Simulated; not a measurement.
## Charge state −2 of Sc_Si in Si3N4 (P6_3/m)

How does the lattice of Si3N4 (P6_3/m) respond to Sc_Si at charge −2, and which states lie at the filling edge? The model is a cell of 126 host atoms with 1 Si taken out and 1 Sc put in.

Method: plane-wave PAW DFT, PBEsol; relaxation and single points of a defect supercell at fixed charge in a uniform background.

## (1) Set-up

The cell holds 126 atoms: 53 Si, 72 N and 1 Sc. Cell: a = 13.206 Å, b = 13.206 Å, c = 8.731 Å, α = 90.0°, β = 90.0°, γ = 120.0°. It derives from Si3N4 (space group P6_3/m). Nearest the centre at fractional (0.353, 0.473, 0.583): Sc44 at 0.00 Å, N62 at 1.73 Å, N113 at 1.74 Å, N71 at 1.74 Å, N67 at 1.74 Å, Si86 at 2.91 Å, Si2 at 2.91 Å, Si56 at 3.00 Å. The cell carries charge −2.

Screening for the image-charge correction: ε∞ = (4.29, 4.29, 4.37), ε0 = (8.29, 8.29, 8.25), from a response run on this crystal (DFPT, PBEsol) at that run's own cell.

The cell's shortest repeat is 8.7 Å.

The total moment is held at 1 μB.

## (2) Geometry, PBEsol

Each atom starts 0.05 Å or so off its site in a random direction: a symmetric start keeps its symmetry, and would miss off-centre moves and Jahn–Teller distortions. Forces are taken at one point at (¼, ¼, ¼). The cell holds 2 electrons more than the neutral one, with a uniform background that keeps it neutral on the whole. The electron count is odd, so at least one spin is unpaired; this run locks the moment at 1 μB.

The input, qm2_M1.relax/input.yaml:

```yaml
crystal:
  lattice:
    - [11.43668588, 6.60297367, 0.0]
    - [-11.43668588, 6.60297367, 0.0]
    - [0.0, 0.0, 8.73076733]
  atoms:
    - { symbol: Si, position: [0.01950046, 0.80655545, 0.25] }
    - { symbol: Si, position: [0.3528338, 0.47322211, 0.25] }
    - { symbol: Si, position: [0.68616713, 0.13988878, 0.25] }
    - { symbol: Si, position: [0.21294502, 0.01950046, 0.08333333] }
    - { symbol: Si, position: [0.54627835, 0.68616713, 0.08333333] }
    - { symbol: Si, position: [0.87961168, 0.3528338, 0.08333333] }
    - { symbol: Si, position: [0.13988878, 0.45372165, 0.08333333] }
    - { symbol: Si, position: [0.47322211, 0.12038832, 0.08333333] }
    - { symbol: Si, position: [0.80655545, 0.78705498, 0.08333333] }
    - { symbol: Si, position: [0.19344455, 0.21294502, 0.25] }
    - { symbol: Si, position: [0.52677789, 0.87961168, 0.25] }
    - { symbol: Si, position: [0.86011122, 0.54627835, 0.25] }
    - { symbol: Si, position: [0.12038832, 0.6471662, 0.25] }
    - { symbol: Si, position: [0.45372165, 0.31383287, 0.25] }
    - { symbol: Si, position: [0.78705498, 0.98049954, 0.25] }
    - { symbol: Si, position: [0.31383287, 0.86011122, 0.08333333] }
    - { symbol: Si, position: [0.6471662, 0.52677789, 0.08333333] }
    - { symbol: Si, position: [0.98049954, 0.19344455, 0.08333333] }
    - { symbol: "N", position: [0.0, 0.66666667, 0.25] }
    - { symbol: "N", position: [0.33333333, 0.33333333, 0.25] }
    - { symbol: "N", position: [0.66666667, 0.0, 0.25] }
    - { symbol: "N", position: [0.0, 0.33333333, 0.08333333] }
    - { symbol: "N", position: [0.33333333, 0.0, 0.08333333] }
    - { symbol: "N", position: [0.66666667, 0.66666667, 0.08333333] }
    - { symbol: "N", position: [0.21345843, 0.45653274, 0.25] }
    - { symbol: "N", position: [0.54679176, 0.12319941, 0.25] }
    - { symbol: "N", position: [0.8801251, 0.78986608, 0.25] }
    - { symbol: "N", position: [0.09025902, 0.8801251, 0.08333333] }
    - { symbol: "N", position: [0.42359235, 0.54679176, 0.08333333] }
    - { symbol: "N", position: [0.75692569, 0.21345843, 0.08333333] }
    - { symbol: "N", position: [0.12319941, 0.57640765, 0.08333333] }
    - { symbol: "N", position: [0.45653274, 0.24307431, 0.08333333] }
    - { symbol: "N", position: [0.78986608, 0.90974098, 0.08333333] }
    - { symbol: "N", position: [0.21013392, 0.09025902, 0.25] }
    - { symbol: "N", position: [0.54346726, 0.75692569, 0.25] }
    - { symbol: "N", position: [0.87680059, 0.42359235, 0.25] }
    - { symbol: "N", position: [0.1198749, 0.21013392, 0.08333333] }
    - { symbol: "N", position: [0.45320824, 0.87680059, 0.08333333] }
    - { symbol: "N", position: [0.78654157, 0.54346726, 0.08333333] }
    - { symbol: "N", position: [0.24307431, 0.78654157, 0.25] }
    - { symbol: "N", position: [0.57640765, 0.45320824, 0.25] }
    - { symbol: "N", position: [0.90974098, 0.1198749, 0.25] }
    - { symbol: Si, position: [0.01950046, 0.80655545, 0.58333333] }
    - { symbol: Sc, position: [0.3528338, 0.47322211, 0.58333333], spin: 1.0 }
    - { symbol: Si, position: [0.68616713, 0.13988878, 0.58333333] }
    - { symbol: Si, position: [0.21294502, 0.01950046, 0.41666667] }
    - { symbol: Si, position: [0.54627835, 0.68616713, 0.41666667] }
    - { symbol: Si, position: [0.87961168, 0.3528338, 0.41666667] }
    - { symbol: Si, position: [0.13988878, 0.45372165, 0.41666667] }
    - { symbol: Si, position: [0.47322211, 0.12038832, 0.41666667] }
    - { symbol: Si, position: [0.80655545, 0.78705498, 0.41666667] }
    - { symbol: Si, position: [0.19344455, 0.21294502, 0.58333333] }
    - { symbol: Si, position: [0.52677789, 0.87961168, 0.58333333] }
    - { symbol: Si, position: [0.86011122, 0.54627835, 0.58333333] }
    - { symbol: Si, position: [0.12038832, 0.6471662, 0.58333333] }
    - { symbol: Si, position: [0.45372165, 0.31383287, 0.58333333] }
    - { symbol: Si, position: [0.78705498, 0.98049954, 0.58333333] }
    - { symbol: Si, position: [0.31383287, 0.86011122, 0.41666667] }
    - { symbol: Si, position: [0.6471662, 0.52677789, 0.41666667] }
    - { symbol: Si, position: [0.98049954, 0.19344455, 0.41666667] }
    - { symbol: "N", position: [0.0, 0.66666667, 0.58333333] }
    - { symbol: "N", position: [0.33333333, 0.33333333, 0.58333333] }
    - { symbol: "N", position: [0.66666667, 0.0, 0.58333333] }
    - { symbol: "N", position: [0.0, 0.33333333, 0.41666667] }
    - { symbol: "N", position: [0.33333333, 0.0, 0.41666667] }
    - { symbol: "N", position: [0.66666667, 0.66666667, 0.41666667] }
    - { symbol: "N", position: [0.21345843, 0.45653274, 0.58333333] }
    - { symbol: "N", position: [0.54679176, 0.12319941, 0.58333333] }
    - { symbol: "N", position: [0.8801251, 0.78986608, 0.58333333] }
    - { symbol: "N", position: [0.09025902, 0.8801251, 0.41666667] }
    - { symbol: "N", position: [0.42359235, 0.54679176, 0.41666667] }
    - { symbol: "N", position: [0.75692569, 0.21345843, 0.41666667] }
    - { symbol: "N", position: [0.12319941, 0.57640765, 0.41666667] }
    - { symbol: "N", position: [0.45653274, 0.24307431, 0.41666667] }
    - { symbol: "N", position: [0.78986608, 0.90974098, 0.41666667] }
    - { symbol: "N", position: [0.21013392, 0.09025902, 0.58333333] }
    - { symbol: "N", position: [0.54346726, 0.75692569, 0.58333333] }
    - { symbol: "N", position: [0.87680059, 0.42359235, 0.58333333] }
    - { symbol: "N", position: [0.1198749, 0.21013392, 0.41666667] }
    - { symbol: "N", position: [0.45320824, 0.87680059, 0.41666667] }
    - { symbol: "N", position: [0.78654157, 0.54346726, 0.41666667] }
    - { symbol: "N", position: [0.24307431, 0.78654157, 0.58333333] }
    - { symbol: "N", position: [0.57640765, 0.45320824, 0.58333333] }
    - { symbol: "N", position: [0.90974098, 0.1198749, 0.58333333] }
    - { symbol: Si, position: [0.01950046, 0.80655545, 0.91666667] }
    - { symbol: Si, position: [0.3528338, 0.47322211, 0.91666667] }
    - { symbol: Si, position: [0.68616713, 0.13988878, 0.91666667] }
    - { symbol: Si, position: [0.21294502, 0.01950046, 0.75] }
    - { symbol: Si, position: [0.54627835, 0.68616713, 0.75] }
    - { symbol: Si, position: [0.87961168, 0.3528338, 0.75] }
    - { symbol: Si, position: [0.13988878, 0.45372165, 0.75] }
    - { symbol: Si, position: [0.47322211, 0.12038832, 0.75] }
    - { symbol: Si, position: [0.80655545, 0.78705498, 0.75] }
    - { symbol: Si, position: [0.19344455, 0.21294502, 0.91666667] }
    - { symbol: Si, position: [0.52677789, 0.87961168, 0.91666667] }
    - { symbol: Si, position: [0.86011122, 0.54627835, 0.91666667] }
    - { symbol: Si, position: [0.12038832, 0.6471662, 0.91666667] }
    - { symbol: Si, position: [0.45372165, 0.31383287, 0.91666667] }
    - { symbol: Si, position: [0.78705498, 0.98049954, 0.91666667] }
    - { symbol: Si, position: [0.31383287, 0.86011122, 0.75] }
    - { symbol: Si, position: [0.6471662, 0.52677789, 0.75] }
    - { symbol: Si, position: [0.98049954, 0.19344455, 0.75] }
    - { symbol: "N", position: [0.0, 0.66666667, 0.91666667] }
    - { symbol: "N", position: [0.33333333, 0.33333333, 0.91666667] }
    - { symbol: "N", position: [0.66666667, 0.0, 0.91666667] }
    - { symbol: "N", position: [0.0, 0.33333333, 0.75] }
    - { symbol: "N", position: [0.33333333, 0.0, 0.75] }
    - { symbol: "N", position: [0.66666667, 0.66666667, 0.75] }
    - { symbol: "N", position: [0.21345843, 0.45653274, 0.91666667] }
    - { symbol: "N", position: [0.54679176, 0.12319941, 0.91666667] }
    - { symbol: "N", position: [0.8801251, 0.78986608, 0.91666667] }
    - { symbol: "N", position: [0.09025902, 0.8801251, 0.75] }
    - { symbol: "N", position: [0.42359235, 0.54679176, 0.75] }
    - { symbol: "N", position: [0.75692569, 0.21345843, 0.75] }
    - { symbol: "N", position: [0.12319941, 0.57640765, 0.75] }
    - { symbol: "N", position: [0.45653274, 0.24307431, 0.75] }
    - { symbol: "N", position: [0.78986608, 0.90974098, 0.75] }
    - { symbol: "N", position: [0.21013392, 0.09025902, 0.91666667] }
    - { symbol: "N", position: [0.54346726, 0.75692569, 0.91666667] }
    - { symbol: "N", position: [0.87680059, 0.42359235, 0.91666667] }
    - { symbol: "N", position: [0.1198749, 0.21013392, 0.75] }
    - { symbol: "N", position: [0.45320824, 0.87680059, 0.75] }
    - { symbol: "N", position: [0.78654157, 0.54346726, 0.75] }
    - { symbol: "N", position: [0.24307431, 0.78654157, 0.91666667] }
    - { symbol: "N", position: [0.57640765, 0.45320824, 0.91666667] }
    - { symbol: "N", position: [0.90974098, 0.1198749, 0.91666667] }
  host:
    repeats: [1, 1, 3]
    atoms:
      - { symbol: Si, position: [0.01950046, 0.80655545, 0.75] }
      - { symbol: Si, position: [0.3528338, 0.47322211, 0.75] }
      # ... 40 more atoms of the perfect host
total_charge: -2
basis:
  ecutwfc: 420
  xc_grid: 2
hamiltonian:
  xc: pbesol
  pseudopotentials: { kind: paw, paw: { folder: soft_1 }, xc_functional: pbe }
kpoints:
  mp_grid: { grid: [1, 1, 1], shift: [0.25, 0.25, 0.25] }
magnetization:
  spin_polarized: true
  initial_magnetization: 1
  spin_locking: { lock_magnetization: hard }
scf:
  occupations: { method: fixed }
  max_iter: 100
output:
  forces: true
  charged_corrections:
    epsilon: [4.29, 4.29, 4.37]
    static_epsilon: [8.29, 8.29, 8.25]
    defect_position: [0.352834, 0.473222, 0.583333]
relax:
  f_tol: 0.02
  max_steps: 80
  random_displacement: { amplitude: 0.05, seed: 2225 }
checkpoint:
  write: "../qm2_M1.relax.run"
  compress: false
  write_wavefunctions: true
  write_every: 100000
```

Run with:

```console
$ dft run input.yaml --threads 8 --pin off --max-ram 15073MiB --backend cpu --events-out ev --progress --plain --runs-dir out
```

Numbers of over 12 decimals in the logs are rounded to 6 here.

What it wrote:

```text
[... repeated set-up lines and file paths are left out, and long positions are rounded to six places ...]
Engine: dft, aarch64-unknown-linux-gnu
Pseudopotentials: kind: paw
Pseudopotential: Si, paw, valence charge 4, recommended cutoff 420 eV (normal), soft_1/Si.paw
Pseudopotential: N, paw, valence charge 5, recommended cutoff 420 eV (normal), soft_1/N.paw
Pseudopotential: Sc, paw, valence charge 11, recommended cutoff 420 eV (normal), soft_1/Sc.paw
Functional definition: PBEsol
  exchange = pbesol_x
  correlation = pbesol_c
Crystal: 126 atoms, lattice volume = 1318.628 Å³
Basis set: ecut = 420 eV, 25805 PW (Γ), exchange–correlation on 180×180×120 points (8 copies of the dense FFT grid, shifted against one another)
Bands: 419, of which v1, the nominal top of the filled ones, is band 293 counted from 1 (292 counted from 0)
Symmetry: 1 space group operations
k-points: 1
Non-local potential: Si, projectors of the file, l = 0: 2, l = 1: 2, l = 2: 1
Non-local potential: N, projectors of the file, l = 0: 2, l = 1: 2, l = 2: 1
Non-local potential: Sc, projectors of the file, l = 0: 3, l = 1: 2, l = 2: 3, l = 3: 1
PAW form: soft (Blöchl's): semilocal exchange-correlation on the pseudo side does not see the compensation charge
PAW frozen core: Si, regenerated for the run's functional, and the local potential with it (the file was generated under x = pbe(κ = 0.804, μ = 0.219515), c = pbe(β = 0.066725))
PAW frozen core: N, regenerated for the run's functional, and the local potential with it (the file was generated under x = pbe(κ = 0.804, μ = 0.219515), c = pbe(β = 0.066725))
PAW frozen core: Sc, regenerated for the run's functional, and the local potential with it (the file was generated under x = pbe(κ = 0.804, μ = 0.219515), c = pbe(β = 0.066725))
PAW one-centre angular grid: Si, 110 points (default); XC on 64 Gauss nodes
PAW one-centre angular grid: N, 110 points (default); XC on 64 Gauss nodes
PAW one-centre angular grid: Sc, 590 points (default); XC on 64 Gauss nodes
Initial density: superposition of atomic densities (chi_scale 0.1, normalization cell, long waves kept (reshape's long-wave potential 0.32 eV rms))
Starting moments: Σ|m| = 1 μB on 1 of 126 sites
Initial wavefunctions: pseudopotential atomic-orbital guess
Functional: x = pbesol(κ = 0.804, μ = 0.123457), c = pbesol(β = 0.046)
SCF iter   1: F=—  HF=-62526.261101 eV  |F-HF|=—  |Δ(HF+E_count)|=         —  Δρ=7.39e-2 (↑7.37e-2 ↓7.39e-2)  dr2=3.45e2  dr2_m=1.92e-1  M=1.000 μB ∫|m|=1.097 μB  β_m=0.30  ethr=3.10e-3  ⟨swp⟩=6.0  Hψ=3314  notcnv=0  defer=248
preconditioner: auto → Resta (q_TF=auto, 2.383 Å⁻¹)  ε∞=3.6  [insulator: Δε(μ)=0.467 eV  Ē_g=15.138 eV  n_scr=282 (ndim 8)  ℏωp=24.6 eV  f_vac=0.009  ε∞_Penn≈3.6]
spin=Collinear: Resta preconditioning applied to the charge; magnetization (m = ρ↑ − ρ↓) channel mixes plain (no charge-response kernel on spin).
SCF iter   2: F=—  HF=-62446.140271 eV  |F-HF|=—  |Δ(HF+E_count)|=    8.01e1  Δρ=3.88e-2 (↑3.81e-2 ↓3.88e-2)  dr2=9.10e1  dr2_m=2.10e-1  M=1.000 μB ∫|m|=1.061 μB  β_m=0.44  ethr=3.10e-3  ⟨swp⟩=4.5  Hψ=1472  notcnv=0  defer=244
SCF iter   3: F=—  HF=-62422.774061 eV  |F-HF|=—  |Δ(HF+E_count)|=    2.34e1  Δρ=1.53e-2 (↑1.53e-2 ↓1.45e-2)  dr2=5.99e0  dr2_m=1.94e-1  M=1.000 μB ∫|m|=1.164 μB  β_m=0.63  ethr=3.10e-3  ⟨swp⟩=4.5  Hψ=1757  notcnv=0  defer=248
SCF iter   4: F=—  HF=-62422.037546 eV  |F-HF|=—  |Δ(HF+E_count)|=   7.37e-1  Δρ=5.54e-3 (↑5.54e-3 ↓5.07e-3)  dr2=1.51e0  dr2_m=1.48e-2  M=1.000 μB ∫|m|=1.095 μB  β_m=0.64  ethr=1.02e-3  ⟨swp⟩=3.0  Hψ=1313  notcnv=0  defer=248
SCF iter   5: F=—  HF=-62421.858352 eV  |F-HF|=—  |Δ(HF+E_count)|=   1.79e-1  Δρ=1.13e-3 (↑1.13e-3 ↓9.78e-4)  dr2=1.09e-1  dr2_m=1.19e-3  M=1.000 μB ∫|m|=1.111 μB  β_m=0.66  ethr=2.58e-4  ⟨swp⟩=4.0  Hψ=1117  notcnv=0  defer=249
[...]
NSCF: frozen V_eff on 1 k-points
[...]
SCF converged after 3 iterations
Magnetization: 1.0000 μB (293.0000 up, 292.0000 down)
Absolute magnetization: 1.0580 μB (∫|ρ↑−ρ↓|, with the PAW one-centre terms)
Spin contamination: 0.0015 ħ² per cell (⟨S²⟩ above its minimum at these occupations)
Per-site moments (μB) at R_I (Å): [(0.000444921, 0.711822), (0.00575664, 0.674306), (0.000124059, 0.709790), [... 123 left out ...]
Free energy (F): -62431.612263 eV
Harris-Foulkes:  -62431.612263 eV  (|F-HF|=1.12e-8)
Internal energy: -62431.612263 eV  (E = F + TS)
E sigma→0 (E₀):  -62431.612263 eV
Fermi energy:    12.053046 (↑ 12.053046, ↓ 8.194910) eV
--- Per-component energies (eV) ---
  E_band       = 377.333744
  E_kinetic    = 12173.924365
  E_local      = -19279.858104  (includes V_loc(G=0)·N_el)
  E_nonlocal   = 3804.870334
  E_hartree    = 6838.223805
  E_xc         = -7431.363922
  E_vxc        = -8225.297670  (∫ρ·V_xc dr)
  E_paw        = -36268.413676  (= ΣΔE_a)
  E_vpaw       = -1772.817631  (= ΣTr[D̂ρ^β])
  E_aug_tail   = 0.064803  (compensation charges beyond the density's cutoff)
  E_ewald      = -22272.884725
  E_core_change = 3.824857  (= ΣΔE_core)
  E_smearing   = -0.000000  (= −TS)
  E_closure    = 0.000000  (closes the sum)
  E_deformation_potential = -32.798674  (in the stress; not in F)
  Σ components = -62431.612263   (vs F -62431.612263, Δ=0.00e0)
--- Forces (eV/Å), atoms counted from 1 ---
  atom   1  Si     0.00351202     0.00103547     0.00094970
  atom   2  Si    -0.00351799     0.00096159    -0.00488293
  [... 41 atoms left out ...]
  atom  44  Sc     0.00039957     0.00588941     0.00189219
  [... 2 atoms left out ...]
  atom  47  Si     0.00207758    -0.01068231     0.00631330
  [... 4 atoms left out ...]
  atom  52  Si    -0.00234557    -0.00750257     0.00388915
  [... 3 atoms left out ...]
  atom  56  Si    -0.00045729     0.00470626     0.00435796
  [... 5 atoms left out ...]
  atom  62  N      0.00231035     0.00076263    -0.00152216
  [... 4 atoms left out ...]
  atom  67  N     -0.00121725     0.00116746    -0.00056414
  [... 3 atoms left out ...]
  atom  71  N     -0.00543294     0.01145637     0.00669176
  [... 14 atoms left out ...]
  atom  86  Si    -0.00283413     0.00349680     0.00265634
  [... 26 atoms left out ...]
  atom 113  N     -0.00659600     0.00799831    -0.00979377
  [... 13 atoms left out ...]
  max |Σ_I F_I| component: 4.26e-5 eV/Å
--- Charged-cell corrections in eV (Makov–Payne, q = -2.000 e, ε = [8.290, 8.290, 8.250]) ---
  F (periodic)     = -62431.612263  (uncorrected; the corrections below are reported, never added to it)
  E_corr1          = +0.873158  (monopole, q²α_M/2ε̄L, of the cell on which ε is isotropic)
  F Makov-Payne    = -62430.739105  (F + E_corr1; no measured alignment; for a localised charge, not one spread in a band: unchecked)
  no potential alignment in this run, which stands beside a crystal: run the host's input off dft write-host-input, and read the two finished runs by dft place-levels (neither reads a slab, a wire or a sheet, whose cell leaves a vacuum)
--- Band table (eV) ---
  k-point 0 ↑: bands = ["-37.5718", "-16.6657", "-16.5771", "-16.5040", [... 411 left out ...] "17.1519", "17.1881", "17.2248", "17.2416"]
  k-point 0 ↓: bands = ["-37.3586", "-16.4778", "-16.4512", "-16.1611", [... 411 left out ...] "17.1593", "17.1970", "17.2397", "17.2508"]
--- Relaxed structure (12 steps of the walk, 12 accepted, 0 SCFs on fresh bases) ---
  F+E_penalty+E_count = -62431.61226254 eV   max|allowed force component| = 1.157e-2 eV/Å
  atoms:
    - { symbol: Si, position: [0.019198, 0.805010, 0.248038] }
    - { symbol: Si, position: [0.350654, 0.474348, 0.243687] }
    [... 41 atoms left out ...]
    - { symbol: Sc, position: [0.377948, 0.480835, 0.582620] }
    [... 2 atoms left out ...]
    - { symbol: Si, position: [0.548900, 0.687124, 0.418812] }
    [... 4 atoms left out ...]
    - { symbol: Si, position: [0.189720, 0.205170, 0.582609] }
    [... 3 atoms left out ...]
    - { symbol: Si, position: [0.452877, 0.307338, 0.582467] }
    [... 5 atoms left out ...]
    - { symbol: N, position: [0.328582, 0.309364, 0.582685] }
    [... 4 atoms left out ...]
    - { symbol: N, position: [0.207292, 0.455200, 0.582570] }
    [... 3 atoms left out ...]
    - { symbol: N, position: [0.432320, 0.558205, 0.382888] }
    [... 14 atoms left out ...]
    - { symbol: Si, position: [0.350649, 0.474327, 0.921550] }
    [... 26 atoms left out ...]
    - { symbol: N, position: [0.432454, 0.558134, 0.782403] }
    [... 13 atoms left out ...]
```

The job ended after 4.7 min (8 threads of Arm Neoverse V2, shared host; peak memory 5.7 GiB; 36 min of CPU time).

Step by step:

| step | energy less that of the first step (eV) | largest force component (eV/Å) |
| --- | --- | --- |
| 1 | 0.0000 | 10.6843 |
| 2 | -6.6197 | 4.4936 |
| 3 | -9.4561 | 0.5571 |
| 4 | -9.5310 | 0.5841 |
| 5 | -9.5650 | 0.6008 |
| 6 | -9.6590 | 0.4491 |
| 7 | -9.7131 | 0.2781 |
| 8 | -9.7199 | 0.3391 |
| 9 | -9.7273 | 0.1274 |
| 10 | -9.7311 | 0.0682 |
| 11 | -9.7326 | 0.0116 |
| 12 | -9.7326 | 0.0116 |

The atoms that moved most (Å, from the sites as typed, ahead of the random displacement, the mean shift of all atoms taken out):

| atom | dx | dy | dz | length |
| --- | --- | --- | --- | --- |
| N113 | -0.032 | 0.134 | 0.290 | 0.321 |
| N71 | -0.034 | 0.134 | -0.288 | 0.320 |
| Sc44 | 0.197 | 0.217 | 0.000 | 0.293 |
| N62 | 0.216 | -0.189 | 0.001 | 0.287 |
| N76 | 0.008 | -0.168 | 0.000 | 0.168 |
| N119 | 0.021 | 0.127 | 0.009 | 0.129 |
| N35 | 0.021 | 0.127 | -0.009 | 0.129 |
| N83 | -0.084 | -0.038 | -0.001 | 0.092 |

The largest force component ends at 0.0116 eV/Å, within the tolerance of 0.02 eV/Å. The energy fell by 9.73 eV, counted from the randomly displaced start.

Neighbours of Sc44 at the end:

| atom | distance (Å) |
| --- | --- |
| N71 | 1.966 |
| N113 | 1.967 |
| N62 | 2.019 |
| N67 | 2.105 |
| N83 | 2.731 |
| Si89 | 2.901 |
| Si47 | 2.901 |
| Si56 | 2.915 |

[end of part 1 of 2]

[Logs are printed without paths, hosts, clocks, repeated set-up lines and the standing remarks that a program may print on its own settings, such as how far it seeks lower states.]

[Hosts, paths, dates, database ids (printed as entryN), source tags and the programs' standing remarks are cut or masked in the printed files.]

[A defect's name tells the site on which it was built; relaxed atoms can leave that site.]

[For some hosts the program warned that the k-mesh of the response run may be too coarse for force constants and the static dielectric constant; such warnings are not shown here.]
